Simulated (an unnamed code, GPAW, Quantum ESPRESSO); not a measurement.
# The valence band of GaS as photoemission sees it, part 7 of 9

What would valence photoemission of GaS look like, and what sets its shape?

unnamed code, Quantum ESPRESSO 7.5 and GPAW 26.7.0; DFT, PBEsol, plane-wave PAW, default files, scalar-relativistic (the session's first sound run).

So far. Step 4 (With LDA): At this level the gap is 1.40 eV on the path. Step 5 (Quantum ESPRESSO: self-consistent run): At this level the gap is 1.47 eV on the k-mesh of the self-consistent run, which can miss the band edges.

### Step 8. Quantum ESPRESSO: bands

Level of this step: DFT, PBEsol, plane waves, ultrasoft GBRV pseudopotentials, scalar-relativistic (Quantum ESPRESSO).

The bands are solved at chosen points on the fixed potential.

File bands.in:

```
&control
  calculation = 'bands'
  prefix = 'pes'
  outdir = './tmp'
  pseudo_dir = './pp'
  verbosity = 'high'
/
&system
  ibrav = 0
  nat = 8
  ntyp = 2
  ecutwfc = 40.0
  ecutrho = 200.0
  occupations = 'smearing'
  nbnd = 70
  smearing = 'fd'
  degauss = 0.00147
/
&electrons
  conv_thr = 8e-09
  mixing_beta = 0.5
  electron_maxstep = 120
  diago_full_acc = .true.
/
ATOMIC_SPECIES
Ga 69.7230 ga_pbesol_v1.4.uspp.F.UPF
S 32.0600 s_pbesol_v1.4.uspp.F.UPF
CELL_PARAMETERS angstrom
 3.585000000 0.000000000 0.000000000
 -1.792500000 3.104701073 0.000000000
 0.000000000 0.000000000 15.500000000
ATOMIC_POSITIONS crystal
Ga 0.666666667 0.333333333 0.830000000
Ga 0.333333333 0.666666667 0.330000000
Ga 0.666666667 0.333333333 0.670000000
Ga 0.333333333 0.666666667 0.170000000
S 0.666666667 0.333333333 0.400000000
S 0.333333333 0.666666667 0.900000000
S 0.666666667 0.333333333 0.100000000
S 0.333333333 0.666666667 0.600000000
K_POINTS crystal
93
 0.00000000 0.00000000 0.00000000 1
 0.05000000 0.00000000 0.00000000 1
 0.10000000 0.00000000 0.00000000 1
 0.15000000 0.00000000 0.00000000 1
 0.20000000 0.00000000 0.00000000 1
 0.25000000 0.00000000 0.00000000 1
 ! [... 85 more points ...]
 0.33333300 0.33333300 0.05000000 1
 0.33333300 0.33333300 0.00000000 1
```

Launch:

```bash
$ OMP_NUM_THREADS=1 mpirun -n 4 pw.x -nk 4 -in bands.in > bands.out
```

Output:

```text
[banner, memory and clock lines left out]
Program PWSCF v.7.5 starts

          URL

     Atomic positions and unit cell read from directory:
     ./tmp/pes.save/

     Message from routine setup:
     using ibrav=0 with symmetry is DISCOURAGED, use correct ibrav instead

     G-vector sticks info

     bravais-lattice index     =            0
     lattice parameter (alat)  =       6.7747  a.u.
     unit-cell volume          =    1164.2259 (a.u.)^3
     number of atoms/cell      =            8
     number of atomic types    =            2
     number of electrons       =       100.00
     number of Kohn-Sham states=           70
     kinetic-energy cutoff     =      40.0000  Ry
     charge density cutoff     =     200.0000  Ry
     Exchange-correlation= SLA  PW   PSX  PSC
                           (   1   4  10   8   0   0   0)

     celldm(1)=   6.774668  celldm(2)=   0.000000  celldm(3)=   0.000000
     celldm(4)=   0.000000  celldm(5)=   0.000000  celldm(6)=   0.000000

     crystal axes: (cart. coord. in units of alat)
               a(1) = (   1.000000   0.000000   0.000000 )
               a(2) = (  -0.500000   0.866025   0.000000 )
               a(3) = (   0.000000   0.000000   4.323570 )

     reciprocal axes: (cart. coord. in units 2 pi/alat)
               b(1) = (  1.000000  0.577350 -0.000000 )
               b(2) = (  0.000000  1.154701  0.000000 )
               b(3) = (  0.000000 -0.000000  0.231290 )

     PseudoPot. # 1 for Ga read from file:
     ./pp/ga_pbesol_v1.4.uspp.F.UPF
     Pseudo is Ultrasoft + core correction, Zval = 19.0
     Generated by new atomic code, or converted to UPF format
     Using radial grid of  871 points,  6 beta functions with:
                l(1) =   0
                l(2) =   0
                l(3) =   1
                l(4) =   1
                l(5) =   2
                l(6) =   2
     Q(r) pseudized with  8 coefficients,  rinner =    1.250   1.250   1.250
                                                       1.250   1.250

     PseudoPot. # 2 for S  read from file:
     ./pp/s_pbesol_v1.4.uspp.F.UPF
     Pseudo is Ultrasoft + core correction, Zval =  6.0
     Generated by new atomic code, or converted to UPF format
     Using radial grid of  907 points,  6 beta functions with:
                l(1) =   0
                l(2) =   0
                l(3) =   1
                l(4) =   1
                l(5) =   2
                l(6) =   2
     Q(r) pseudized with  8 coefficients,  rinner =    1.300   1.300   1.300
                                                       1.300   1.300

     atomic species   valence    mass     pseudopotential
     Ga               19.00    69.72300     Ga( 1.00)
     S                 6.00    32.06000     S ( 1.00)

     24 Sym. Ops., with inversion, found (12 have fractional translation)

                                    s                        frac. trans.

      isym =  1     identity

 cryst.   s( 1) = (     1          0          0      )
                  (     0          1          0      )
                  (     0          0          1      )

 cart.    s( 1) = (  1.0000000  0.0000000  0.0000000 )
                  (  0.0000000  1.0000000  0.0000000 )
                  (  0.0000000  0.0000000  1.0000000 )

      isym =  2     180 deg rotation - cart. axis [0,0,1]

 cryst.   s( 2) = (    -1          0          0      )    f =(  0.0000000 )
                  (     0         -1          0      )       (  0.0000000 )
                  (     0          0          1      )       ( -0.5000000 )

 cart.    s( 2) = ( -1.0000000  0.0000000  0.0000000 )    f =(  0.0000000 )
                  (  0.0000000 -1.0000000  0.0000000 )       (  0.0000000 )
                  (  0.0000000  0.0000000  1.0000000 )       ( -2.1617852 )

      isym =  3     180 deg rotation - cart. axis [0,1,0]

 cryst.   s( 3) = (    -1          0          0      )    f =( -0.0000000 )
                  (     1          1          0      )       (  0.0000000 )
                  (     0          0         -1      )       (  0.5000000 )

 cart.    s( 3) = ( -1.0000000  0.0000000  0.0000000 )    f =( -0.0000000 )
                  (  0.0000000  1.0000000  0.0000000 )       (  0.0000000 )
                  (  0.0000000  0.0000000 -1.0000000 )       (  2.1617852 )

      isym =  4     180 deg rotation - cart. axis [1,0,0]

 cryst.   s( 4) = (     1          0          0      )
                  (    -1         -1          0      )
                  (     0          0         -1      )

 cart.    s( 4) = (  1.0000000  0.0000000  0.0000000 )
                  (  0.0000000 -1.0000000  0.0000000 )
                  (  0.0000000  0.0000000 -1.0000000 )

      isym =  5      60 deg rotation - cryst. axis [0,0,1]

 cryst.   s( 5) = (     1          1          0      )    f =( -0.0000000 )
                  (    -1          0          0      )       (  0.0000000 )
                  (     0          0          1      )       ( -0.5000000 )

 cart.    s( 5) = (  0.5000000 -0.8660254  0.0000000 )    f =( -0.0000000 )
                  (  0.8660254  0.5000000  0.0000000 )       (  0.0000000 )
                  (  0.0000000  0.0000000  1.0000000 )       ( -2.1617852 )

      isym =  6      60 deg rotation - cryst. axis [0,0,-1]

 cryst.   s( 6) = (     0         -1          0      )    f =( -0.0000000 )
                  (     1          1          0      )       (  0.0000000 )
                  (     0          0          1      )       ( -0.5000000 )

 cart.    s( 6) = (  0.5000000  0.8660254  0.0000000 )    f =( -0.0000000 )
                  ( -0.8660254  0.5000000  0.0000000 )       (  0.0000000 )
                  (  0.0000000  0.0000000  1.0000000 )       ( -2.1617852 )

      isym =  7     120 deg rotation - cryst. axis [0,0,1]

 cryst.   s( 7) = (     0          1          0      )
                  (    -1         -1          0      )
                  (     0          0          1      )

 cart.    s( 7) = ( -0.5000000 -0.8660254  0.0000000 )
                  (  0.8660254 -0.5000000  0.0000000 )
                  (  0.0000000  0.0000000  1.0000000 )

      isym =  8     120 deg rotation - cryst. axis [0,0,-1]

 cryst.   s( 8) = (    -1         -1          0      )
                  (     1          0          0      )
                  (     0          0          1      )

 cart.    s( 8) = ( -0.5000000  0.8660254  0.0000000 )
                  ( -0.8660254 -0.5000000  0.0000000 )
                  (  0.0000000  0.0000000  1.0000000 )

      isym =  9     180 deg rotation - cryst. axis [1,-1,0]

 cryst.   s( 9) = (     0         -1          0      )    f =(  0.0000000 )
[...]
cart.    s( 9) = (  0.5000000 -0.8660254  0.0000000 )    f =(  0.0000000 )
[...]
k(   91) = (   0.3333330   0.3333330   0.1000000), wk =   0.0215054
        k(   92) = (   0.3333330   0.3333330   0.0500000), wk =   0.0215054
        k(   93) = (   0.3333330   0.3333330   0.0000000), wk =   0.0215054

     Dense  grid:    55679 G-vectors     FFT dimensions: (  32,  32, 144)

     Smooth grid:    39891 G-vectors     FFT dimensions: (  27,  27, 120)

     Check: negative core charge=   -0.000001

     The potential is recalculated from file :
     ./tmp/pes.save/charge-density

     Starting wfcs are   64 randomized atomic wfcs +    6 random wfcs

     Band Structure Calculation
     Davidson diagonalization with overlap

     Computing kpt #:     1  of    24 on this pool

     Computing kpt #:     2  of    24 on this pool

     Computing kpt #:     3  of    24 on this pool

     Computing kpt #:     4  of    24 on this pool

     Computing kpt #:     5  of    24 on this pool

     Computing kpt #:     6  of    24 on this pool

     Computing kpt #:     7  of    24 on this pool

     Computing kpt #:     8  of    24 on this pool

     Computing kpt #:     9  of    24 on this pool

     Computing kpt #:    10  of    24 on this pool

     Computing kpt #:    11  of    24 on this pool

     Computing kpt #:    12  of    24 on this pool

     Computing kpt #:    13  of    24 on this pool

     Computing kpt #:    14  of    24 on this pool

     Computing kpt #:    15  of    24 on this pool

     Computing kpt #:    16  of    24 on this pool

     Computing kpt #:    17  of    24 on this pool

     Computing kpt #:    18  of    24 on this pool

     Computing kpt #:    19  of    24 on this pool

     Computing kpt #:    20  of    24 on this pool

     Computing kpt #:    21  of    24 on this pool

     Computing kpt #:    22  of    24 on this pool

     Computing kpt #:    23  of    24 on this pool

     Computing kpt #:    24  of    24 on this pool

     ethr =  8.00E-12,  avg # of iterations = 53.1

     End of band structure calculation

          k = 0.0000 0.0000 0.0000 (  4955 PWs)   bands (ev):

   -87.2226 -87.2226 -87.2223 -87.2223 -87.2213 -87.2213 -87.2210 -87.2210
   -87.1851 -87.1846 -87.1723 -87.1722  -8.0326  -8.0272  -7.8946  -7.8946
    -7.8944  -7.8944  -7.8412  -7.8412  -7.8411  -7.8411  -7.8075  -7.8075
    -7.8074  -7.8074  -7.8066  -7.7805  -7.6705  -7.6705  -7.6703  -7.6703
    -7.3386  -7.1402  -7.0254  -6.8194  -0.1002   0.3707   2.1883   3.3799
     5.2568   5.2568   5.3473   5.3473   5.3669   5.3669   5.3975   5.4609
     5.4609   6.8908   8.4255   9.1435   9.6017   9.8151  11.4644  11.4644
    11.5846  11.5846  12.5585  12.5585  12.7584  12.7584  13.1260  13.2608
    15.0673  16.1378  16.2427  16.2427  16.3311  16.7725

          k = 0.0500 0.0289 0.0000 (  4965 PWs)   bands (ev):

   -87.2225 -87.2224 -87.2223 -87.2223 -87.2214 -87.2214 -87.2213 -87.2212
   -87.1851 -87.1847 -87.1723 -87.1723  -8.0358  -8.0297  -7.9039  -7.9022
    -7.8937  -7.8935  -7.8781  -7.8672  -7.8396  -7.8395  -7.8084  -7.8083
    -7.8068  -7.8068  -7.7753  -7.7608  -7.6706  -7.6705  -7.6682  -7.6680
    -7.2992  -7.1039  -6.9958  -6.7901  -0.0761   0.3861   2.2080   3.3528
     5.0297   5.0783   5.1983   5.2119   5.2350   5.3069   5.3263   5.4254
     5.5684   6.8761   8.6194   9.2806   9.7684   9.9780  11.3173  11.4628
    11.5207  11.6360  12.4405  12.6396  12.6727  12.8390  13.1107  13.3251
    15.0493  15.9607  16.0284  16.1739  16.4822  16.5058

          k = 0.1000 0.0577 0.0000 (  4966 PWs)   bands (ev):

[...]
14.7733  15.3816  15.6934  16.0498  16.4721  16.7066

          k = 0.1500 0.0866 0.0000 (  4948 PWs)   bands (ev):

[...]
14.3254  14.7949  15.2773  16.0074  16.1697  16.6372

          k = 0.2000 0.1155 0.0000 (  4932 PWs)   bands (ev):

[...]
14.3285  14.4578  14.9917  15.7118  16.1420  16.4376

          k = 0.2500 0.1443 0.0000 (  4966 PWs)   bands (ev):

[...]
14.6132  14.9190  15.0739  15.3329  16.2527  16.2628

          k = 0.3000 0.1732 0.0000 (  4988 PWs)   bands (ev):

[...]
15.1273  15.2820  15.4418  15.6340  16.1115  16.1821

          k = 0.3500 0.2021 0.0000 (  4964 PWs)   bands (ev):

[...]
15.3198  15.6195  15.7989  16.1485  16.2743  16.5409

          k = 0.4000 0.2309 0.0000 (  4992 PWs)   bands (ev):

[...]
15.3823  15.5154  15.8552  16.5028  16.7453  17.0686

          k = 0.4500 0.2598 0.0000 (  5000 PWs)   bands (ev):

[...]
15.3744  15.4811  15.8487  16.3723  16.8891  17.4199

          k = 0.5000 0.2887 0.0000 (  5018 PWs)   bands (ev):

[...]
15.3614  15.6593  15.8616  16.1309  16.8535  17.5400

          k = 0.4833 0.3175 0.0000 (  5014 PWs)   bands (ev):

[...]
15.4384  15.6779  15.8637  16.1520  16.8517  17.5209

          k = 0.4667 0.3464 0.0000 (  4998 PWs)   bands (ev):

[...]
15.6205  15.7259  15.8787  16.2475  16.7964  17.4479

          k = 0.4500 0.3753 0.0000 (  4982 PWs)   bands (ev):

[...]
15.7563  15.7947  15.9668  16.4506  16.5925  17.2974

          k = 0.4333 0.4041 0.0000 (  4994 PWs)   bands (ev):

[...]
15.7702  15.8812  16.1042  16.2521  16.6771  17.0722

          k = 0.4167 0.4330 0.0000 (  4994 PWs)   bands (ev):

[...]
15.7447  15.8521  15.9835  16.1414  16.7995  16.8140

[...]
14.5465  14.5503  15.2509  15.4332  16.1464  16.2884

          k = 0.1000 0.1732 0.0000 (  4951 PWs)   bands (ev):

[...]
14.2415  14.7816  15.2355  15.2867  16.2101  16.5338

          k = 0.0667 0.1155 0.0000 (  4973 PWs)   bands (ev):

[...]
14.6785  15.2953  15.5790  15.7084  16.4981  16.6813

          k = 0.0333 0.0577 0.0000 (  4963 PWs)   bands (ev):

[...]
15.0313  15.8969  15.9903  16.1290  16.4750  16.5376

          k = 0.0000 0.0000 0.0000 (  4955 PWs)   bands (ev):

[...]
15.0673  16.1378  16.2427  16.2427  16.3311  16.7725

          k = 0.0000 0.0000 0.0116 (  4949 PWs)   bands (ev):

[...]
15.0722  16.1151  16.2451  16.2451  16.3509  16.7723

          k = 0.0000 0.0000 0.0231 (  4931 PWs)   bands (ev):

[...]
15.0869  16.0628  16.2521  16.2521  16.3944  16.7716

          k = 0.0000 0.0000 0.0347 (  4949 PWs)   bands (ev):

[...]
5.2595   5.2595   5.3315   5.3315   5.3828   5.3828   5.4581   5.4581
     5.4888   6.7953   8.4943   9.1212   9.6097   9.7993  11.4701  11.4701
    11.5769  11.5769  12.5704  12.5704  12.7483  12.7483  13.1290  13.2497
    15.1111  15.9984  16.2638  16.2638  16.4444  16.7702

          k = 0.0000 0.0000 0.0463 (  4955 PWs)   bands (ev):

   -87.2225 -87.2225 -87.2223 -87.2223 -87.2213 -87.2213 -87.2212 -87.2212
   -87.1848 -87.1847 -87.1723 -87.1723  -8.0321  -8.0278  -7.8946  -7.8946
    -7.8945  -7.8945  -7.8412  -7.8412  -7.8411  -7.8411  -7.8075  -7.8075
    -7.8074  -7.8074  -7.8044  -7.7832  -7.6705  -7.6705  -7.6703  -7.6703
    -7.3263  -7.1782  -6.9864  -6.8322  -0.0649   0.3109   2.2963   3.2394
[... further rows ...]
```

Numbers from this step:

```yaml
gap_on_the_path: 1.466 eV
least_direct_gap_on_the_path: 1.535 eV
```

Electronic bands along the path, in eV, zero at the valence-band maximum; v1 is the highest filled band, c1 the lowest empty one:

```
    point     v4     v3     v2     v1    c1    c2    c3    c4
        Γ  -1.49  -1.43  -1.43   0.00  1.53  2.25  2.71  2.92
  halfway  -2.24  -2.08  -1.02  -0.60  2.25  2.68  2.69  2.80
        M  -2.60  -2.39  -2.23  -1.66  1.47  1.58  1.96  2.28
  halfway  -2.71  -2.26  -2.18  -1.65  2.17  2.19  2.40  3.04
        K  -2.39  -2.39  -1.97  -1.97  1.66  2.21  3.12  3.12
  halfway  -2.68  -2.33  -0.96  -0.78  2.87  3.07  3.12  3.30
        Γ  -1.49  -1.43  -1.43   0.00  1.53  2.25  2.71  2.92
  halfway  -1.44  -1.44  -1.26  -0.24  1.71  2.19  2.73  2.88
        A  -1.46  -1.46  -0.75  -0.75  1.99  1.99  2.80  2.80
  halfway  -2.13  -2.13  -0.75  -0.75  2.40  2.40  2.77  2.77
        L  -2.60  -2.60  -1.94  -1.94  1.68  1.68  1.95  1.95
  halfway  -2.46  -2.46  -1.86  -1.86  2.18  2.18  2.67  2.67
        H  -2.57  -2.57  -1.85  -1.85  1.90  1.90  3.00  3.00
  halfway  -2.74  -2.74  -0.83  -0.83  2.98  2.98  3.20  3.20
        A  -1.46  -1.46  -0.75  -0.75  1.99  1.99  2.80  2.80
jump to L  -2.60  -2.60  -1.94  -1.94  1.68  1.68  1.95  1.95
  halfway  -2.62  -2.45  -2.14  -1.74  1.51  1.71  1.87  2.18
        M  -2.60  -2.39  -2.23  -1.66  1.47  1.58  1.96  2.28
jump to H  -2.57  -2.57  -1.85  -1.85  1.90  1.90  3.00  3.00
  halfway  -2.48  -2.48  -1.90  -1.90  1.73  2.11  3.05  3.05
        K  -2.39  -2.39  -1.97  -1.97  1.66  2.21  3.12  3.12
```

The path shows an indirect gap of 1.47 eV (valence top at Γ, conduction bottom at M). The least direct gap is 1.53 eV.

(Part 7 of 9 ends here.)

[Logs are printed without paths, hosts, clocks, repeated set-up lines and the standing remarks that a program may print on its own settings, such as how far it seeks lower states.]

[Hosts, paths, dates, database ids (printed as entryN), source tags and the programs' standing remarks are cut or masked in the printed files.]

[Maps of the electrostatic potential energy from the unnamed code leave out the sawtooth potential of an applied field or a dipole correction, so their vacuum need not be flat; work functions include it.]

[Peak lists hold at most the 14 tallest peaks of each spectrum; further lines can be left out.]
